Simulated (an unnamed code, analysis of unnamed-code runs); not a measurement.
**Can an added hole hop between S atoms in MgS (Fm-3m)?**

Aim: the energy barrier that a trapped hole meets when it moves from one S atom to another one nearby in MgS (Fm-3m). The model is a cell of 54 host atoms.

Program: the unnamed code. Level of theory: plane-wave PAW DFT, PBEsol+U; relaxation of all atoms of a supercell at fixed charge in a uniform background; PAW set soft_1. Results are calculated unless marked as measured.

## (1) Set-up

The cell holds 54 atoms: 27 Mg and 27 S. Cell: a = 10.992 Å, b = 10.992 Å, c = 10.992 Å, α = 60.0°, β = 60.0°, γ = 60.0°. It derives from MgS (space group Fm-3m). Nearest the centre at fractional (0.667, 0.667, 0.333): Mg51 at 0.00 Å, S50 at 2.59 Å, S32 at 2.59 Å, S34 at 2.59 Å, S46 at 2.59 Å, S44 at 2.59 Å, S28 at 2.59 Å, Mg37 at 3.66 Å.

Hubbard terms: S p 8.0 eV. They were chosen, not fitted, to curb self-interaction in the shells named, the trial site's among them. The two sites are S28 and S50. The cell's shortest repeat is 11.0 Å.

## (2) The cell without the carrier

The neutral cell is relaxed first, from small random displacements, so that bond lengths and moments with the carrier can be set beside those of a relaxed cell without it.

Input file neutral.relax/input.yaml:

```yaml
crystal:
  lattice:
    - [0.0, 7.7725396, 7.7725396]
    - [7.7725396, 0.0, 7.7725396]
    - [7.7725396, 7.7725396, 0.0]
  atoms:
    - { symbol: Mg, position: [0.0, 0.0, 0.0] }
    - { symbol: S, position: [0.166667, 0.166667, 0.166667] }
    - { symbol: Mg, position: [0.0, 0.0, 0.333333] }
    - { symbol: S, position: [0.166667, 0.166667, 0.5] }
    - { symbol: Mg, position: [0.0, 0.0, 0.666667] }
    - { symbol: S, position: [0.166667, 0.166667, 0.833333] }
    - { symbol: Mg, position: [0.0, 0.333333, 0.0] }
    - { symbol: S, position: [0.166667, 0.5, 0.166667] }
    - { symbol: Mg, position: [0.0, 0.333333, 0.333333] }
    - { symbol: S, position: [0.166667, 0.5, 0.5] }
    - { symbol: Mg, position: [0.0, 0.333333, 0.666667] }
    - { symbol: S, position: [0.166667, 0.5, 0.833333] }
    - { symbol: Mg, position: [0.0, 0.666667, 0.0] }
    - { symbol: S, position: [0.166667, 0.833333, 0.166667] }
    - { symbol: Mg, position: [0.0, 0.666667, 0.333333] }
    - { symbol: S, position: [0.166667, 0.833333, 0.5] }
    - { symbol: Mg, position: [0.0, 0.666667, 0.666667] }
    - { symbol: S, position: [0.166667, 0.833333, 0.833333] }
    - { symbol: Mg, position: [0.333333, 0.0, 0.0] }
    - { symbol: S, position: [0.5, 0.166667, 0.166667] }
    - { symbol: Mg, position: [0.333333, 0.0, 0.333333] }
    - { symbol: S, position: [0.5, 0.166667, 0.5] }
    - { symbol: Mg, position: [0.333333, 0.0, 0.666667] }
    - { symbol: S, position: [0.5, 0.166667, 0.833333] }
    - { symbol: Mg, position: [0.333333, 0.333333, 0.0] }
    - { symbol: S, position: [0.5, 0.5, 0.166667] }
    - { symbol: Mg, position: [0.333333, 0.333333, 0.333333] }
    - { symbol: S, position: [0.5, 0.5, 0.5] }
    - { symbol: Mg, position: [0.333333, 0.333333, 0.666667] }
    - { symbol: S, position: [0.5, 0.5, 0.833333] }
    - { symbol: Mg, position: [0.333333, 0.666667, 0.0] }
    - { symbol: S, position: [0.5, 0.833333, 0.166667] }
    - { symbol: Mg, position: [0.333333, 0.666667, 0.333333] }
    - { symbol: S, position: [0.5, 0.833333, 0.5] }
    - { symbol: Mg, position: [0.333333, 0.666667, 0.666667] }
    - { symbol: S, position: [0.5, 0.833333, 0.833333] }
    - { symbol: Mg, position: [0.666667, 0.0, 0.0] }
    - { symbol: S, position: [0.833333, 0.166667, 0.166667] }
    - { symbol: Mg, position: [0.666667, 0.0, 0.333333] }
    - { symbol: S, position: [0.833333, 0.166667, 0.5] }
    - { symbol: Mg, position: [0.666667, 0.0, 0.666667] }
    - { symbol: S, position: [0.833333, 0.166667, 0.833333] }
    - { symbol: Mg, position: [0.666667, 0.333333, 0.0] }
    - { symbol: S, position: [0.833333, 0.5, 0.166667] }
    - { symbol: Mg, position: [0.666667, 0.333333, 0.333333] }
    - { symbol: S, position: [0.833333, 0.5, 0.5] }
    - { symbol: Mg, position: [0.666667, 0.333333, 0.666667] }
    - { symbol: S, position: [0.833333, 0.5, 0.833333] }
    - { symbol: Mg, position: [0.666667, 0.666667, 0.0] }
    - { symbol: S, position: [0.833333, 0.833333, 0.166667] }
    - { symbol: Mg, position: [0.666667, 0.666667, 0.333333] }
    - { symbol: S, position: [0.833333, 0.833333, 0.5] }
    - { symbol: Mg, position: [0.666667, 0.666667, 0.666667] }
    - { symbol: S, position: [0.833333, 0.833333, 0.833333] }
basis:
  ecutwfc: 420
  xc_grid: 2
hamiltonian:
  xc: pbesol
  hubbard:
    sites: [{ species: S, l: p, u_eff: 8.0 }]
    projectors: ortho-atomic
  pseudopotentials: { kind: paw, paw: { folder: soft_1 }, xc_functional: pbe }
kpoints:
  mp_grid: { grid: [1, 1, 1] }
scf:
  occupations: { method: fermi_dirac, width: 0.01 }
  max_iter: 120
  lower_state_search: "off"
output:
  forces: true
relax:
  f_tol: 0.02
  max_steps: 70
  random_displacement: { amplitude: 0.04, seed: 5859 }
checkpoint:
  write: "../neutral.relax.run"
  compress: false
  write_wavefunctions: true
  write_every: 100000
```

Started as:

```bash
$ dft run input.yaml --threads 4 --pin off --max-ram 17899MiB --backend cpu --events-out ev --progress --plain --runs-dir out
```

Numbers of over 12 decimals in the logs are rounded to 6 here.

What it wrote:

```text
[... repeated set-up lines and file paths are left out, and long positions are rounded to six places ...]
Engine: dft, aarch64-unknown-linux-gnu
Pseudopotentials: kind: paw
Pseudopotential: Mg, paw, valence charge 10, recommended cutoff 420 eV (normal), soft_1/Mg.paw
Pseudopotential: S, paw, valence charge 6, recommended cutoff 420 eV (normal), soft_1/S.paw
Functional definition: PBEsol
  exchange = pbesol_x
  correlation = pbesol_c
Crystal: 54 atoms, lattice volume = 939.115 Å³
Basis set: ecut = 420 eV, 18197 PW (Γ), exchange–correlation on 150×150×150 points (8 copies of the dense FFT grid, shifted against one another)
Bands: 270, of which v1, the nominal top of the filled ones, is band 216 counted from 1 (215 counted from 0)
Symmetry: 1 space group operations
k-points: 1
Non-local potential: Mg, projectors of the file, l = 0: 3, l = 1: 2, l = 2: 1
Non-local potential: S, projectors of the file, l = 0: 2, l = 1: 2, l = 2: 1
PAW form: soft (Blöchl's): semilocal exchange-correlation on the pseudo side does not see the compensation charge
PAW frozen core: Mg, regenerated for the run's functional, and the local potential with it (the file was generated under x = pbe(κ = 0.804, μ = 0.219515), c = pbe(β = 0.066725))
PAW frozen core: S, regenerated for the run's functional, and the local potential with it (the file was generated under x = pbe(κ = 0.804, μ = 0.219515), c = pbe(β = 0.066725))
PAW one-centre angular grid: Mg, 110 points (default); XC on 64 Gauss nodes
PAW one-centre angular grid: S, 110 points (default); XC on 64 Gauss nodes
[...]
atom  37  Mg     0.00045892    -0.00026906    -0.00116066
  [... 1 atom left out ...]
  atom  39  Mg     0.00170008    -0.00097294     0.00124438
  [... 4 atoms left out ...]
  atom  44  S      0.00187747     0.00299621     0.00176444
  [... 1 atom left out ...]
  atom  46  S      0.00368021     0.00372544     0.00127271
  [... 3 atoms left out ...]
  atom  50  S     -0.00208546    -0.00213008    -0.00244272
  atom  51  Mg     0.00042540    -0.00071403     0.00037178
  [... 3 atoms left out ...]
  max |Σ_I F_I| component: 5.23e-6 eV/Å
--- Band table (eV) ---
  k-point 0: bands = ["-68.4305", "-68.4304", "-68.4303", "-68.4302", [... 262 left out ...] "14.0420", "14.0420", "14.0421", "14.0422"]
Occupation matrices written to <dir>
--- Relaxed structure (4 steps of the walk, 4 accepted, 0 SCFs on fresh bases) ---
  F+E_penalty+E_count = -75547.61796739 eV   max|allowed force component| = 7.439e-3 eV/Å
  atoms:
    - { symbol: Mg, position: [0.000117, -4.903287384138051e-5, 0.000159] }
    - { symbol: S, position: [0.166699, 0.166620, 0.166673] }
    [... 10 atoms left out ...]
    - { symbol: Mg, position: [-4.366243028275374e-5, 0.666795, 2.6717666701370213e-5] }
    [... 14 atoms left out ...]
    - { symbol: S, position: [0.500041, 0.500004, 0.500101] }
    [... 3 atoms left out ...]
    - { symbol: S, position: [0.499963, 0.833430, 0.166745] }
    [... 1 atom left out ...]
    - { symbol: S, position: [0.499955, 0.833344, 0.500085] }
    [... 2 atoms left out ...]
    - { symbol: Mg, position: [0.666700, 3.2357340124522516e-5, 0.000103] }
    [... 1 atom left out ...]
    - { symbol: Mg, position: [0.666719, -5.2055683472829184e-5, 0.333409] }
    [... 4 atoms left out ...]
    - { symbol: S, position: [0.833285, 0.500072, 0.166668] }
    [... 1 atom left out ...]
    - { symbol: S, position: [0.833321, 0.499997, 0.500014] }
    [... 3 atoms left out ...]
    - { symbol: S, position: [0.833365, 0.833375, 0.166770] }
    - { symbol: Mg, position: [0.666680, 0.666648, 0.333425] }
    [... 3 atoms left out ...]
[key lines of the parts left out:]
SCF converged after 3 iterations
Free energy (F): -75547.617967 eV
Fermi energy:    6.820704 eV
```

The job ended after 26 s (4 threads of Arm Neoverse V1, shared host; peak memory 1.1 GiB; 97 s of CPU time).

The largest displacement from an ideal site is 0.002 Å.

## (3) The hole on the first site

The nearest neighbour or neighbours of the site start displaced and the site's starting moment is changed by the carrier's spin, since a carrier doesn't trap itself in the undistorted lattice.

Input file A.relax/input.yaml:

```yaml
crystal:
  lattice:
    - [0.0, 7.7725396, 7.7725396]
    - [7.7725396, 0.0, 7.7725396]
    - [7.7725396, 7.7725396, 0.0]
  atoms:
    - { symbol: Mg, position: [0.000117, -4.9e-05, 0.000159] }
    - { symbol: S, position: [0.166699, 0.16662, 0.166673] }
    - { symbol: Mg, position: [-0.000119, 5.4e-05, 0.333649] }
    - { symbol: S, position: [0.166572, 0.166811, 0.500075] }
    - { symbol: Mg, position: [3.6e-05, 0.000183, 0.666686] }
    - { symbol: S, position: [0.166645, 0.166681, 0.833344] }
    - { symbol: Mg, position: [7.6e-05, 0.333331, 0.000103] }
    - { symbol: S, position: [0.166606, 0.500055, 0.166699] }
    - { symbol: Mg, position: [0.0001, 0.33344, 0.333155] }
    - { symbol: S, position: [0.166719, 0.499925, 0.50009] }
    - { symbol: Mg, position: [-1.7e-05, 0.333437, 0.666725] }
    - { symbol: S, position: [0.166659, 0.49999, 0.833443] }
    - { symbol: Mg, position: [-4.4e-05, 0.666795, 2.7e-05] }
    - { symbol: S, position: [0.166661, 0.833272, 0.166801] }
    - { symbol: Mg, position: [4.5e-05, 0.666612, 0.333514] }
    - { symbol: S, position: [0.166711, 0.833379, 0.500072] }
    - { symbol: Mg, position: [-7.0e-05, 0.666789, 0.666758] }
    - { symbol: S, position: [0.166633, 0.833411, 0.833375] }
    - { symbol: Mg, position: [0.333257, 1.3e-05, 8.9e-05] }
    - { symbol: S, position: [0.499981, 0.166686, 0.166723] }
    - { symbol: Mg, position: [0.333391, 4.1e-05, 0.333494] }
    - { symbol: S, position: [0.499949, 0.166732, 0.50007] }
    - { symbol: Mg, position: [0.333375, 0.000169, 0.666627] }
    - { symbol: S, position: [0.500012, 0.166625, 0.833458] }
    - { symbol: Mg, position: [0.333421, 0.333324, 0.00013] }
    - { symbol: S, position: [0.499978, 0.500103, 0.166699] }
    - { symbol: Mg, position: [0.333394, 0.333463, 0.333358] }
    - { symbol: S, position: [0.500041, 0.500004, 0.500101], spin: 1.0 }
    - { symbol: Mg, position: [0.320541, 0.32054, 0.679685] }
    - { symbol: S, position: [0.500009, 0.500021, 0.833435] }
    - { symbol: Mg, position: [0.333164, 0.666854, 0.000184] }
    - { symbol: S, position: [0.499963, 0.83343, 0.166745] }
    - { symbol: Mg, position: [0.320402, 0.679569, 0.320748] }
    - { symbol: S, position: [0.499955, 0.833344, 0.500085] }
    - { symbol: Mg, position: [0.320501, 0.679486, 0.67982] }
    - { symbol: S, position: [0.499997, 0.833374, 0.833328] }
    - { symbol: Mg, position: [0.6667, 3.2e-05, 0.000103] }
    - { symbol: S, position: [0.833335, 0.166667, 0.166806] }
    - { symbol: Mg, position: [0.666719, -5.2e-05, 0.333409] }
    - { symbol: S, position: [0.833303, 0.166706, 0.500099] }
    - { symbol: Mg, position: [0.666615, -1.1e-05, 0.666788] }
    - { symbol: S, position: [0.833251, 0.166707, 0.83349] }
    - { symbol: Mg, position: [0.666787, 0.333397, 0.000133] }
    - { symbol: S, position: [0.833285, 0.500072, 0.166668] }
    - { symbol: Mg, position: [0.679458, 0.320563, 0.320612] }
    - { symbol: S, position: [0.833321, 0.499997, 0.500014] }
    - { symbol: Mg, position: [0.679583, 0.320284, 0.679825] }
    - { symbol: S, position: [0.833341, 0.500121, 0.833386] }
    - { symbol: Mg, position: [0.666548, 0.666925, 3.7e-05] }
    - { symbol: S, position: [0.833365, 0.833375, 0.16677] }
    - { symbol: Mg, position: [0.679546, 0.679514, 0.320559] }
    - { symbol: S, position: [0.83335, 0.83331, 0.50008] }
    - { symbol: Mg, position: [0.666725, 0.666502, 0.666734] }
    - { symbol: S, position: [0.833388, 0.833415, 0.833301] }
total_charge: 1
basis:
  ecutwfc: 420
  xc_grid: 2
hamiltonian:
  xc: pbesol
  hubbard:
    sites: [{ species: S, l: p, u_eff: 8.0 }]
    projectors: ortho-atomic
  pseudopotentials: { kind: paw, paw: { folder: soft_1 }, xc_functional: pbe }
kpoints:
  mp_grid: { grid: [1, 1, 1] }
magnetization:
  spin_polarized: true
  initial_magnetization: 1
  spin_locking: { lock_magnetization: hard }
scf:
  occupations: { method: fermi_dirac, width: 0.01 }
  max_iter: 120
  lower_state_search: "off"
output:
  forces: true
relax:
  f_tol: 0.015
  max_steps: 70
  escape_saddle: false
checkpoint:
  write: "../A.relax.run"
  compress: false
  write_wavefunctions: true
  write_every: 100000
```

What it wrote:

```text
[...]
Crystal: 54 atoms, lattice volume = 939.115 Å³
Basis set: ecut = 420 eV, 18197 PW (Γ), exchange–correlation on 150×150×150 points (8 copies of the dense FFT grid, shifted against one another)
Bands: 270, of which v1, the nominal top of the filled ones, is band 216 counted from 1 (215 counted from 0)
Symmetry: 1 space group operations
[...]
k-points: 1
[...]
Starting moments: Σ|m| = 1 μB on 1 of 54 sites
[...]
SCF iter   1: F=—  HF=-75508.805564 eV  |F-HF|=—  |Δ(HF+E_count)|=         —  Δρ=2.12e-2 (↑2.12e-2 ↓2.10e-2)  dr2=1.52e1  dr2_m=2.31e-3  M=1.000 μB ∫|m|=1.081 μB  β_m=0.30  ethr=3.10e-3  ⟨swp⟩=6.5  Hψ=2368  notcnv=0  defer=44
[...]
spin=Collinear: Resta preconditioning applied to the charge; magnetization (m = ρ↑ − ρ↓) channel mixes plain (no charge-response kernel on spin).
SCF iter   2: F=—  HF=-75529.254502 eV  |F-HF|=—  |Δ(HF+E_count)|=    2.04e1  Δρ=1.58e-2 (↑1.55e-2 ↓1.58e-2)  dr2=8.84e0  dr2_m=3.59e-2  M=1.000 μB ∫|m|=1.113 μB  β_m=0.65  ethr=3.10e-3  ⟨swp⟩=2.0  Hψ=636  notcnv=0  defer=74
[...]
SCF iter   9: F=-75552.542714 eV  HF=-75552.542714 eV  |F-HF|=1.34e-7  |Δ(HF+E_count)|=   6.79e-7  Δρ=2.32e-6 (↑8.18e-7 ↓2.32e-6)  dr2=6.07e-8  dr2_m=1.26e-8  M=1.000 μB ∫|m|=1.089 μB  ethr=1.09e-10  ⟨swp⟩=1.0  Hψ=1478  notcnv=0
SCF 1 converged in 9 iterations: F = -75552.542714 eV  dr2 = 6.07e-8
[...]
relax step   1: F+E_penalty+E_count = -75552.54271409 eV  Δ(F+E_penalty+E_count) = +0.000e0 eV  max|allowed force component| = 5.555e-1 eV/Å  Δτ_max = 0.0000 Å  (9 SCF iters, dr2 threshold 5.63e-6 eV, accepted)
[...]
relax step   2: F+E_penalty+E_count = -75552.66851667 eV  Δ(F+E_penalty+E_count) = -1.258e-1 eV  max|allowed force component| = 2.364e-1 eV/Å  Δτ_max = 0.0714 Å  (6 SCF iters, dr2 threshold 1.93e-5 eV, accepted)
relax step   3: F+E_penalty+E_count = -75552.71151181 eV  Δ(F+E_penalty+E_count) = -4.300e-2 eV  max|allowed force component| = 1.332e-1 eV/Å  Δτ_max = 0.0210 Å  (17 SCF iters, dr2 threshold 3.49e-6 eV, accepted)
relax step   4: F+E_penalty+E_count = -75552.72871211 eV  Δ(F+E_penalty+E_count) = -1.720e-2 eV  max|allowed force component| = 5.392e-2 eV/Å  Δτ_max = 0.0301 Å  (15 SCF iters, dr2 threshold 3.21e-6 eV, accepted)
relax step   5: F+E_penalty+E_count = -75552.73144659 eV  Δ(F+E_penalty+E_count) = -2.734e-3 eV  max|allowed force component| = 2.615e-2 eV/Å  Δτ_max = 0.0088 Å  (11 SCF iters, dr2 threshold 4.76e-7 eV, accepted)
SCF iter   1: F=—  HF=-75552.732821 eV  |F-HF|=—  |Δ(HF+E_count)|=         —  Δρ=2.40e-4 (↑2.38e-4 ↓2.40e-4)  dr2=1.53e-3  dr2_m=1.50e-6  M=1.000 μB ∫|m|=1.094 μB  β_m=0.30  ethr=3.72e-6  ⟨swp⟩=6.0  Hψ=1784  notcnv=0  defer=95
[...]
SCF iter  12: F=-75552.732746 eV  HF=-75552.732746 eV  |F-HF|=3.64e-10  |Δ(HF+E_count)|=   2.22e-7  Δρ=3.39e-7 (↑2.68e-7 ↓3.39e-7)  dr2=4.01e-9  dr2_m=1.83e-10  M=1.000 μB ∫|m|=1.094 μB  ethr=1.24e-11  ⟨swp⟩=4.5  Hψ=1504  notcnv=0
SCF 6 converged in 12 iterations: F = -75552.732746 eV  dr2 = 4.01e-9
relax step   6: F+E_penalty+E_count = -75552.73274619 eV  Δ(F+E_penalty+E_count) = -1.300e-3 eV  max|allowed force component| = 8.505e-3 eV/Å  Δτ_max = 0.0111 Å  (12 SCF iters, accepted)
NSCF: frozen V_eff on 1 k-points
the search or the solves at the SCF's close seem to have found levels that the self-consistency loop had missed (the run counts 1). By its estimate they hold under 1e-12 electrons; where the run keeps them, the occupations were computed again with them
SCF converged after 12 iterations
Stability checked in part: among states of this total moment the steps that led to this state did not find it unstable. No probe was made; neither looks for a lower state of another moment (fixed_total_moment; see scf.lower_state_search)
Magnetization: 1.0000 μB (216.0000 up, 215.0000 down)
Absolute magnetization: 1.0907 μB (∫|ρ↑−ρ↓|, with the PAW one-centre terms)
[...]
Per-site moments (μB) at R_I (Å): [(-1.3893831136935772e-5, 1.033635), (-7.845353115780455e-5, 1.067193), (4.1914691323694755e-5, 1.061435), [... 51 left out ...]
Free energy (F): -75552.732746 eV
[...]
Internal energy: -75552.732746 eV  (E = F + TS)
E sigma→0 (E₀):  -75552.732746 eV
Fermi energy:    5.821098 (↑ 6.717249, ↓ 5.819540) eV
[...]
--- Forces (eV/Å), atoms counted from 1 ---
  atom   1  Mg    -0.00005581    -0.00003305    -0.00019474
  atom   2  S     -0.00245591     0.00187258     0.00037903
  [... 10 atoms left out ...]
  atom  13  Mg    -0.00075596     0.00040177    -0.00367330
  [... 14 atoms left out ...]
  atom  28  S      0.00005261     0.00201685     0.00009803
  [... 3 atoms left out ...]
  atom  32  S      0.00080056    -0.00130993     0.00202809
  [... 1 atom left out ...]
  atom  34  S      0.00254937    -0.00446794     0.00417232
  [... 2 atoms left out ...]
  atom  37  Mg    -0.00047632    -0.00159487     0.00023475
  [... 6 atoms left out ...]
  atom  44  S     -0.00350114    -0.00231899     0.00503810
  [... 1 atom left out ...]
  atom  46  S     -0.00254676     0.00118449     0.00057996
  [... 2 atoms left out ...]
  atom  49  Mg     0.00763347     0.00050968     0.00164870
  atom  50  S     -0.00086769     0.00115908    -0.00683192
  atom  51  Mg    -0.00154376     0.00319084     0.00510583
  [... 3 atoms left out ...]
  max |Σ_I F_I| component: 1.62e-6 eV/Å
--- Band table (eV) ---
[...]
Occupation matrices written to <dir>
--- Relaxed structure (6 steps of the walk, 6 accepted, 0 SCFs on fresh bases) ---
  F+E_penalty+E_count = -75552.73274619 eV   max|allowed force component| = 8.505e-3 eV/Å
  atoms:
    - { symbol: Mg, position: [5.672127121056468e-7, 4.237514362825129e-5, 8.871315778594382e-5] }
    - { symbol: S, position: [0.166398, 0.166557, 0.166709] }
    [... 10 atoms left out ...]
    - { symbol: Mg, position: [-2.208764986338929e-5, 0.665694, -1.56672063577612e-5] }
    [... 14 atoms left out ...]
    - { symbol: S, position: [0.499976, 0.500058, 0.500064] }
    [... 3 atoms left out ...]
    - { symbol: S, position: [0.497565, 0.830905, 0.169224] }
    [... 1 atom left out ...]
    - { symbol: S, position: [0.499970, 0.832036, 0.500087] }
    [... 2 atoms left out ...]
    - { symbol: Mg, position: [0.666262, -0.002579, 0.002691] }
    [... 6 atoms left out ...]
    - { symbol: S, position: [0.831947, 0.500042, 0.168113] }
    [... 1 atom left out ...]
    - { symbol: S, position: [0.830607, 0.497644, 0.502517] }
    [... 2 atoms left out ...]
    - { symbol: Mg, position: [0.667219, 0.666660, -0.000827] }
    - { symbol: S, position: [0.833041, 0.833262, 0.166883] }
    - { symbol: Mg, position: [0.673573, 0.674050, 0.326097] }
    [... 3 atoms left out ...]
```

The job ended after 2 min (4 threads; peak memory 1.7 GiB; 7.8 min of CPU time).

Step by step:

| step | energy less that of the first step (eV) | largest force component (eV/Å) |
| --- | --- | --- |
| 1 | 0.0000 | 0.5555 |
| 2 | -0.1258 | 0.2364 |
| 3 | -0.1688 | 0.1332 |
| 4 | -0.1860 | 0.0539 |
| 5 | -0.1887 | 0.0261 |
| 6 | -0.1900 | 0.0085 |

The atoms that moved most (Å):

| atom | dx | dy | dz | length |
| --- | --- | --- | --- | --- |
| Mg33 | -0.001 | -0.095 | 0.003 | 0.095 |
| Mg47 | 0.000 | 0.092 | -0.001 | 0.092 |
| Mg35 | -0.090 | -0.002 | 0.001 | 0.090 |
| Mg51 | 0.001 | -0.003 | -0.089 | 0.089 |
| Mg45 | 0.089 | 0.001 | 0.000 | 0.089 |
| Mg29 | -0.001 | 0.002 | 0.088 | 0.088 |
| S14 | 0.001 | -0.085 | 0.002 | 0.085 |
| S42 | -0.001 | 0.085 | 0.000 | 0.085 |

The moves above count from the input, in which the site's nearest neighbours were already displaced; the distances below compare with the cell without the carrier.

Distances from S28 without and with the hole:

| atom | without (Å) | with (Å) |
| --- | --- | --- |
| Mg45 | 2.59 | 2.70 |
| Mg29 | 2.59 | 2.70 |
| Mg33 | 2.59 | 2.88 |
| Mg51 | 2.59 | 2.70 |
| Mg35 | 2.59 | 2.70 |
| Mg47 | 2.59 | 2.88 |

The largest changes of the moments are 0.66 μB on S28, 0.01 μB on S10 and 0.01 μB on S46. The largest part sits on the chosen site.

(Part 1 of 2 ends here.)

[Logs are printed without paths, hosts, clocks, repeated set-up lines and the standing remarks that a program may print on its own settings, such as how far it seeks lower states.]

[Hosts, paths, dates, database ids (printed as entryN), source tags and the programs' standing remarks are cut or masked in the printed files.]
